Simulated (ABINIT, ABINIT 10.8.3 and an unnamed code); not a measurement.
## Do two plane-wave codes agree on YOF (P4/nmm)?

Aim: repeat a many-body step on YOF (P4/nmm) in a second program.

Calculated with ABINIT 10.8.3 and the unnamed code; LDA and many-body steps on it, plane waves.

### Step 1. The structure

It takes space group P4/nmm (No. 129, tetragonal). The conventional cell has a = 3.832 Å, b = 3.832 Å, c = 5.447 Å, α = 90.00°, β = 90.00°, γ = 90.00°. Y has 4 O at 2.24 Å and 4 F at 2.48 Å nearest. O has 4 Y at 2.24 Å nearest. Nearest to F lie 4 Y at 2.48 Å. Farther neighbours and most contacts between anions are not listed.

Structure file:

```cif
data_structure
_symmetry_space_group_name_H-M 'P 1'
_symmetry_Int_Tables_number 1
_cell_length_a 3.8323
_cell_length_b 3.8323
_cell_length_c 5.4467
_cell_angle_alpha 90.000
_cell_angle_beta 90.000
_cell_angle_gamma 90.000
_cell_volume 79.99
loop_
_atom_site_label
_atom_site_type_symbol
_atom_site_fract_x
_atom_site_fract_y
_atom_site_fract_z
_atom_site_occupancy
Y1 Y 0.50000 0.00000 0.71148 1
Y2 Y 0.00000 0.50000 0.28852 1
O3 O 0.00000 0.00000 0.50000 1
O4 O 0.50000 0.50000 0.50000 1
F5 F 0.50000 0.50000 0.00000 1
F6 F 0.00000 0.00000 0.00000 1
```

The cell and positions are those that the Materials Project relaxed with its own functionals (PBE, PBE+U or r2SCAN), kept fixed.

### Step 2. Empty states on the mesh, 4×4×2 mesh, 288 bands

This step: ABINIT 10.8.3; DFT, LDA, plane waves, norm-conserving pseudopotentials.

The sums over transitions need many empty states on a uniform mesh; this step solves for them.

run.abi reads:

```
acell 3*1.0 Angstrom
rprim 
  3.832268950000 0.000000000000 0.000000000000
  0.000000000000 3.832268950000 0.000000000000
  0.000000000000 0.000000000000 5.446658780000
ntypat 3
znucl 39 8 9
natom 6
typat 1 1 2 2 3 3
xred 
  0.500000000000 0.000000000000 0.711475520000
  0.000000000000 0.500000000000 0.288524480000
  0.000000000000 0.000000000000 0.500000000000
  0.500000000000 0.500000000000 0.500000000000
  0.500000000000 0.500000000000 0.000000000000
  0.000000000000 0.000000000000 0.000000000000
pp_dirpath "pseudos"
pseudos "Y.upf, O.upf, F.upf"
ecut 36
ngkpt 4 4 2
nshiftk 1
shiftk 0 0 0
kptopt 1
chksymbreak 0
iscf -2
irdden 1
istwfk *1
nband 288
nbdbuf 26
tolwfr 1e-09
nstep 60
prtvol 0
indata_prefix "in"
outdata_prefix "out"
tmpdata_prefix "tmp"
```

Launch:

```sh
> OMP_NUM_THREADS=1 mpirun -n 4 abinit run.abi > log
```

Numbers of over 12 decimals in the logs are rounded to 6 here.

Log:

```text
.Version 10.8.3 of ABINIT. v10.8.2 released Aug 2026.

 Symmetries : space group P4/n m m (#129); Bravais tP (primitive tetrag.)
[... echo of the input left out ...]
== DATASET  1 ==================================================================
-   mpi_nproc: 4, omp_nthreads: 1 (-1 if OMP is not activated)

--- !DatasetInfo
iteration_state: {dtset: 1, }
dimensions: {natom: 6, nkpt: 12, mband: 288, nsppol: 1, nspinor: 1, nspden: 1, mpw: 5612, }
cutoff_energies: {ecut:  36.0, pawecutdg:  -1.0, }
[...]
4.40294    4.40629    4.40629    4.43490    4.43490    4.43561    4.47740    4.48444
   4.50186    4.50570    4.51744    4.52447    4.52678    4.53836    4.54826    4.55267
 prteigrs : prtvol=0 or 1, do not print more k-points.

== END DATASET(S) ==============================================================
================================================================================

 -outvars: echo values of variables after computation  --------
            nband         288
             nkpt          12
          spgroup         129
 [... the other variables as echoed above ...]

 Calculation completed.
```

Run time: 3.7 min. Hardware: 4 MPI ranks of Intel Xeon Platinum 8559C (Emerald Rapids), shared host; peak memory 0.69 GiB.

Numbers from this step:

| Property | Result |
| --- | --- |
| gap | 4.823 eV |
| k of the valence top | 0.25, 0.25, 0.5 |
| k of the conduction bottom | 0, 0, 0 |
| least direct gap | 5.073 eV |
| k points computed | 12 |
| lowest point of the top converged band, above the valence top | 108.1832 eV |

On this mesh the gap is 4.823 eV.

The density comes from a self-consistent run that is not shown.

### Step 3. Screening, 4×4×2 mesh, 121 bands, screening to 141.5 eV

The RPA dielectric matrix is built and inverted for each q.

This step: RPA screening on LDA, plane waves, norm-conserving pseudopotentials.

Edit run.abi of step 2 so:

```diff
@@ -24,10 +24,11 @@
 chksymbreak 0
-iscf -2
-irdden 1
 istwfk *1
-nband 288
-nbdbuf 26
-tolwfr 1e-09
-nstep 60
-prtvol 0
+occopt 1
+irdwfk 1
+optdriver 3
+nband 121
+ecuteps 5.2
+inclvkb 2
+awtr 1
+symchi 1
 indata_prefix "in"
```

Log:

```text
.Version 10.8.3 of ABINIT. v10.8.2 released Aug 2026.

 Symmetries : space group P4/n m m (#129); Bravais tP (primitive tetrag.)
[... echo of the input left out ...]
== DATASET  1 ==================================================================
-   mpi_nproc: 4, omp_nthreads: 1 (-1 if OMP is not activated)

--- !DatasetInfo
iteration_state: {dtset: 1, }
dimensions: {natom: 6, nkpt: 12, mband: 121, nsppol: 1, nspinor: 1, nspden: 1, mpw: 5612, }
cutoff_energies: {ecut:  36.0, pawecutdg:  -1.0, }
electrons: {nelect:   4.80000000E+01, charge:   0.00000000E+00, occopt:   1.00000000E+00, tsmear:   1.00000000E-02, }

 SCREENING: Calculation of the susceptibility and dielectric matrices

 Based on a program developped by R.W. Godby, V. Olevano, G. Onida, and L. Reining.
 Incorporated in ABINIT by V. Olevano, G.-M. Rignanese, and M. Torrent.
.Using double precision arithmetic ; gwpc =  8

[... cell and pseudopotentials left out ...]
--------------------------------------------------------------------------------

 ==== K-mesh for the wavefunctions ====
 Number of points in the irreducible wedge :    12
[... list of points left out ...]
 Together with 16 symmetry operations and time-reversal symmetry
 yields    32 points in the full Brillouin Zone.

 ==== Q-mesh for the screening function ====
 Number of points in the irreducible wedge :    12
[... list of points left out ...]
 Together with 16 symmetry operations and time-reversal symmetry
 yields    32 points in the full Brillouin Zone.

 setmesh: FFT mesh size selected  =    30x   30x   40
          total number of points  =        36000

 vcoul_init : cutoff-mode = AUXILIARY_FUNCTION
 q-points for optical limit:   1
     1)      0.000010    0.000020    0.000030

- screening: taking advantage of time-reversal symmetry
- Maximum band index for partially occupied states nbvw = 24
- Remaining bands to be divided among processors   nbcw = 97
- Number of bands treated by each node ~24

 Number of electrons calculated from density =   48.0000; Expected =   48.0000
 average of density, n =  0.088921
 r_s =    1.3899
 omega_plasma =   28.7645 [eV]

 calculating chi0 at frequencies [eV] :
  1    0.000000E+00    0.000000E+00
  2    0.000000E+00    2.876450E+01

--------------------------------------------------------------------------------
  q-point number  1        q = ( 0.000000, 0.000000, 0.000000) [r.l.u.]
--------------------------------------------------------------------------------
[... chi0 elements left out ...]
 For q-point:  0.000010 0.000020 0.000030
  dielectric constant =   3.2766
  dielectric constant without local fields =   3.6263

  Average fulfillment of the sum rule on Im[epsilon] for q-point    1 :     58.90  [%]
[... wings left out ...]
  q-point number  2        q = ( 0.250000, 0.000000, 0.000000) [r.l.u.]
--------------------------------------------------------------------------------
[... chi0 elements left out ...]
  Average fulfillment of the sum rule on Im[epsilon] for q-point    2 :     69.34  [%]

 [... 10 further q-points ...]
```

Elapsed: 1.7 min, on 4 MPI ranks; peak memory 1.9 GiB; 6.9 min of CPU time.

This step gave:

| Quantity | Value |
| --- | --- |
| ε∞ with local fields, on this mesh, along the program's q direction | 3.277 |
| the same without local fields | 3.626 |
| plasma frequency | 28.76 eV |
| plane waves in the screening matrix | 319 |

Local fields lower ε∞ by 10 %. On a Γ-centred mesh this coarse the value itself is usually too large, while a short band sum pulls it down.

### Step 4. ABINIT, norm-conserving, Godby-Needs plasmon pole

The self-energy is evaluated for the states that the input lists, and the levels follow from it, in one-shot runs by the linearised quasiparticle equation.

This step: G0W0 on LDA, plane waves, norm-conserving pseudopotentials.

Edit run.abi of step 3 so:

```diff
@@ -27,8 +27,17 @@
 irdwfk 1
-optdriver 3
+optdriver 4
 nband 121
+gwcalctyp 0
+ecutsigx 36
+symsigma 1
+nkptgw 2
+kptgw 
+  0.2500000000 0.2500000000 0.5000000000
+  0.0000000000 0.0000000000 0.0000000000
+bdgw 
+  23 26
+  23 26
 ecuteps 5.2
-inclvkb 2
-awtr 1
-symchi 1
+irdscr 1
+ppmodel 1
 indata_prefix "in"
```

Log:

```text
.Version 10.8.3 of ABINIT. v10.8.2 released Aug 2026.

 Symmetries : space group P4/n m m (#129); Bravais tP (primitive tetrag.)
[... echo of the input left out ...]
== DATASET  1 ==================================================================
-   mpi_nproc: 4, omp_nthreads: 1 (-1 if OMP is not activated)

--- !DatasetInfo
iteration_state: {dtset: 1, }
dimensions: {natom: 6, nkpt: 12, mband: 121, nsppol: 1, nspinor: 1, nspden: 1, mpw: 5612, }
cutoff_energies: {ecut:  36.0, pawecutdg:  -1.0, }
electrons: {nelect:   4.80000000E+01, charge:   0.00000000E+00, occopt:   1.00000000E+00, tsmear:   1.00000000E-02, }

 SIGMA: Calculation of the GW corrections

 Based on a program developped by R.W. Godby, V. Olevano, G. Onida, and L. Reining.
 Incorporated in ABINIT by V. Olevano, G.-M. Rignanese, and M. Torrent.
.Using double precision arithmetic ; gwpc =  8

[... cell and pseudopotentials left out ...]
--------------------------------------------------------------------------------

 ==== K-mesh for the wavefunctions ====
 Number of points in the irreducible wedge :    12
[... list of points left out ...]
 Together with 16 symmetry operations and time-reversal symmetry
 yields    32 points in the full Brillouin Zone.

 ==== Q-mesh for screening function ====
 Number of points in the irreducible wedge :    12
[... list of points left out ...]
 Together with 16 symmetry operations and time-reversal symmetry
 yields    32 points in the full Brillouin Zone.

 vcoul_init : cutoff-mode = AUXILIARY_FUNCTION
 q-points for optical limit:   1
     1)      0.000010    0.000020    0.000030
 setmesh: FFT mesh size selected  =    40x   40x   60
          total number of points  =        96000

 Number of electrons calculated from density =   48.0000; Expected =   48.0000
 average of density, n =  0.088921
 r_s =    1.3899
 omega_plasma =   28.7645 [eV]

 === KS Band Gaps ===
  >>>> For spin  1
   Minimum direct gap =   5.0731 [eV], located at k-point      :   0.0000  0.0000  0.0000
   Fundamental gap    =   4.8227 [eV], Top of valence bands at :   0.2500  0.2500  0.5000
                                       Bottom of conduction at :   0.0000  0.0000  0.0000
 SIGMA fundamental parameters:
 PLASMON POLE MODEL  1
 number of plane-waves for SigmaX                 5511
 number of plane-waves for SigmaC and W            319
 number of plane-waves for wavefunctions          5511
 number of bands                                   121
 number of independent spin polarizations            1
 number of spinorial components                      1
 number of k-points in IBZ                          12
 number of q-points in IBZ                          12
 number of symmetry operations                      16
 number of k-points in BZ                           32
 number of q-points in BZ                           32
 number of frequencies for dSigma/dE                 9
 frequency step for dSigma/dE [eV]                0.25
 number of omega for Sigma on real axis              0
 max omega for Sigma on real axis  [eV]           0.00
 zcut for avoiding poles [eV]                     0.10

 EPSILON^-1 parameters (SCR file):
 dimension of the eps^-1 matrix on file            319
 dimension of the eps^-1 matrix used               319
 number of plane-waves for wavefunctions          5511
 number of bands                                   121
 number of q-points in IBZ                          12
 number of frequencies                               2
 number of real frequencies                          1
 number of imag frequencies                          1

 matrix elements of self-energy operator (all in [eV])

 Perturbative Calculation

--- !SelfEnergy_ee
iteration_state: {dtset: 1, }
kpoint     : [   0.250,    0.250,    0.500, ]
spin       : 1
KS_gap     :    5.391
QP_gap     :    7.665
Delta_QP_KS:    2.274
data: !SigmaeeData |
     Band     E0 <VxcDFT>   SigX SigC(E0)      Z dSigC/dE  Sig(E)    E-E0       E
       23   3.641 -18.933 -24.535   4.655   0.797  -0.255 -19.687  -0.755   2.886
       24   5.082 -19.753 -24.953   4.517   0.798  -0.254 -20.298  -0.545   4.537
       25  10.473 -12.622  -6.982  -3.618   0.855  -0.169 -10.892   1.729  12.202
       26  11.124 -13.739  -7.725  -3.741   0.848  -0.179 -11.811   1.928  13.052

--- !SelfEnergy_ee
iteration_state: {dtset: 1, }
kpoint     : [   0.000,    0.000,    0.000, ]
spin       : 1
KS_gap     :    5.073
QP_gap     :    6.910
Delta_QP_KS:    1.837
data: !SigmaeeData |
     Band     E0 <VxcDFT>   SigX SigC(E0)      Z dSigC/dE  Sig(E)    E-E0       E
       23   4.831 -19.284 -24.430   4.439   0.799  -0.252 -19.849  -0.564   4.267
       24   4.831 -19.284 -24.430   4.439   0.799  -0.252 -19.849  -0.564   4.267
       25   9.904 -10.716  -5.706  -3.539   0.865  -0.156  -9.444   1.273  11.177
       26  10.613 -13.462  -7.976  -3.397   0.847  -0.181 -11.693   1.769  12.382

== END DATASET(S) ==============================================================
================================================================================

 -outvars: echo values of variables after computation  --------
           etotal      0.0000000000E+00
            nband         121
             nkpt          12
          spgroup         129
 [... the other variables as echoed above ...]

 Calculation completed.
```

It took 20 s on 4 MPI ranks; peak memory 1.6 GiB.

This step gave:

```yaml
g0w0_gap_on_the_points_computed: 6.64 eV
starting_gap_on_the_mesh: 4.823 eV
k_of_the_valence_top: 0.25, 0.25, 0.5
k_of_the_conduction_bottom: 0, 0, 0
z_at_the_valence_top: 0.798
z_at_the_conduction_bottom: 0.865
least_direct_g0w0_gap_on_the_computed_points: 6.910 eV
```

The gap on the mesh goes from 4.82 eV to 6.64 eV, a correction of +1.82 eV.

### Step 5. Screening, 4×4×2 mesh, 121 bands, screening to 141.5 eV

This step: RPA screening on LDA, plane waves, norm-conserving pseudopotentials.

Edit run.abi of step 4 so:

```diff
@@ -27,17 +27,14 @@
 irdwfk 1
-optdriver 4
+optdriver 3
 nband 121
-gwcalctyp 0
-ecutsigx 36
-symsigma 1
-nkptgw 2
-kptgw 
-  0.2500000000 0.2500000000 0.5000000000
-  0.0000000000 0.0000000000 0.0000000000
-bdgw 
-  23 26
-  23 26
 ecuteps 5.2
-irdscr 1
-ppmodel 1
+inclvkb 2
+awtr 1
+symchi 1
+gwcalctyp 2
+nfreqre 16
+freqremax 40 eV
+nfreqim 8
+spmeth 1
+nomegasf 120
 indata_prefix "in"
```

Log:

```text
.Version 10.8.3 of ABINIT. v10.8.2 released Aug 2026.

 Symmetries : space group P4/n m m (#129); Bravais tP (primitive tetrag.)
[... echo of the input left out ...]
== DATASET  1 ==================================================================
-   mpi_nproc: 4, omp_nthreads: 1 (-1 if OMP is not activated)

--- !DatasetInfo
iteration_state: {dtset: 1, }
dimensions: {natom: 6, nkpt: 12, mband: 121, nsppol: 1, nspinor: 1, nspden: 1, mpw: 5612, }
cutoff_energies: {ecut:  36.0, pawecutdg:  -1.0, }
electrons: {nelect:   4.80000000E+01, charge:   0.00000000E+00, occopt:   1.00000000E+00, tsmear:   1.00000000E-02, }

 SCREENING: Calculation of the susceptibility and dielectric matrices

 Based on a program developped by R.W. Godby, V. Olevano, G. Onida, and L. Reining.
 Incorporated in ABINIT by V. Olevano, G.-M. Rignanese, and M. Torrent.
.Using double precision arithmetic ; gwpc =  8

[... cell and pseudopotentials left out ...]
--------------------------------------------------------------------------------

 ==== K-mesh for the wavefunctions ====
 Number of points in the irreducible wedge :    12
[... list of points left out ...]
 Together with 16 symmetry operations and time-reversal symmetry
 yields    32 points in the full Brillouin Zone.

 ==== Q-mesh for the screening function ====
 Number of points in the irreducible wedge :    12
[... list of points left out ...]
 Together with 16 symmetry operations and time-reversal symmetry
 yields    32 points in the full Brillouin Zone.

 setmesh: FFT mesh size selected  =    30x   30x   40
          total number of points  =        36000

 vcoul_init : cutoff-mode = AUXILIARY_FUNCTION
 q-points for optical limit:   1
     1)      0.000010    0.000020    0.000030

- screening: taking advantage of time-reversal symmetry
- Maximum band index for partially occupied states nbvw = 24
- Remaining bands to be divided among processors   nbcw = 97
- Number of bands treated by each node ~24

 Number of electrons calculated from density =   48.0000; Expected =   48.0000
 average of density, n =  0.088921
 r_s =    1.3899
 omega_plasma =   28.7645 [eV]

 calculating chi0 at frequencies [eV] :
  1    0.000000E+00    0.000000E+00
  2    2.666667E+00    0.000000E+00
  3    5.333333E+00    0.000000E+00
[...]
23    0.000000E+00    7.325818E+01
 24    0.000000E+00    1.031483E+02

--------------------------------------------------------------------------------
  q-point number  1        q = ( 0.000000, 0.000000, 0.000000) [r.l.u.]
--------------------------------------------------------------------------------
[... chi0 elements left out ...]
  [... further frequencies ...]

 No. of calculated frequencies >  15, stop printing
 For q-point:  0.000010 0.000020 0.000030
  dielectric constant =   3.2835
  dielectric constant without local fields =   3.6343

  Average fulfillment of the sum rule on Im[epsilon] for q-point    1 :     58.90  [%]
[... wings left out ...]
  q-point number  2        q = ( 0.250000, 0.000000, 0.000000) [r.l.u.]
--------------------------------------------------------------------------------
[... chi0 elements left out ...]
  [... further frequencies ...]

 No. of calculated frequencies >  15, stop printing
  Average fulfillment of the sum rule on Im[epsilon] for q-point    2 :     69.34  [%]

 [... 10 further q-points ...]
```

It took 3 min on 4 MPI ranks; peak memory 2.5 GiB; 12 min of CPU time.

Numbers from this step:

- ε∞ with local fields, on this mesh, along the program's q direction: 3.284
- the same without local fields: 3.634
- plasma frequency: 28.76 eV
- plane waves in the screening matrix: 319

[end of part 1 of 2]

[Paths, hosts, dates, memory and timing lines, banners, echoed tables and standing remarks are left out of the program output.]

[Logs are printed without paths, hosts, clocks, repeated set-up lines and the standing remarks that a program may print on its own settings, such as how far it seeks lower states.]

[Runs of the session that timed out or met a known fault of the program may be left out.]

[Hosts, paths, dates, database ids (printed as entryN), source tags and the programs' standing remarks are cut or masked in the printed files.]

[G0W0 gaps are taken among the corrected bands and points alone; a level outside them can change the order at an edge.]

[Where the unnamed code stands beside ABINIT at settings called matched, ABINIT's density can come from a denser mesh and the files from another edition; pairs whose starting gaps differed by over 0.03 eV were left out, so agreement reads better than it is.]
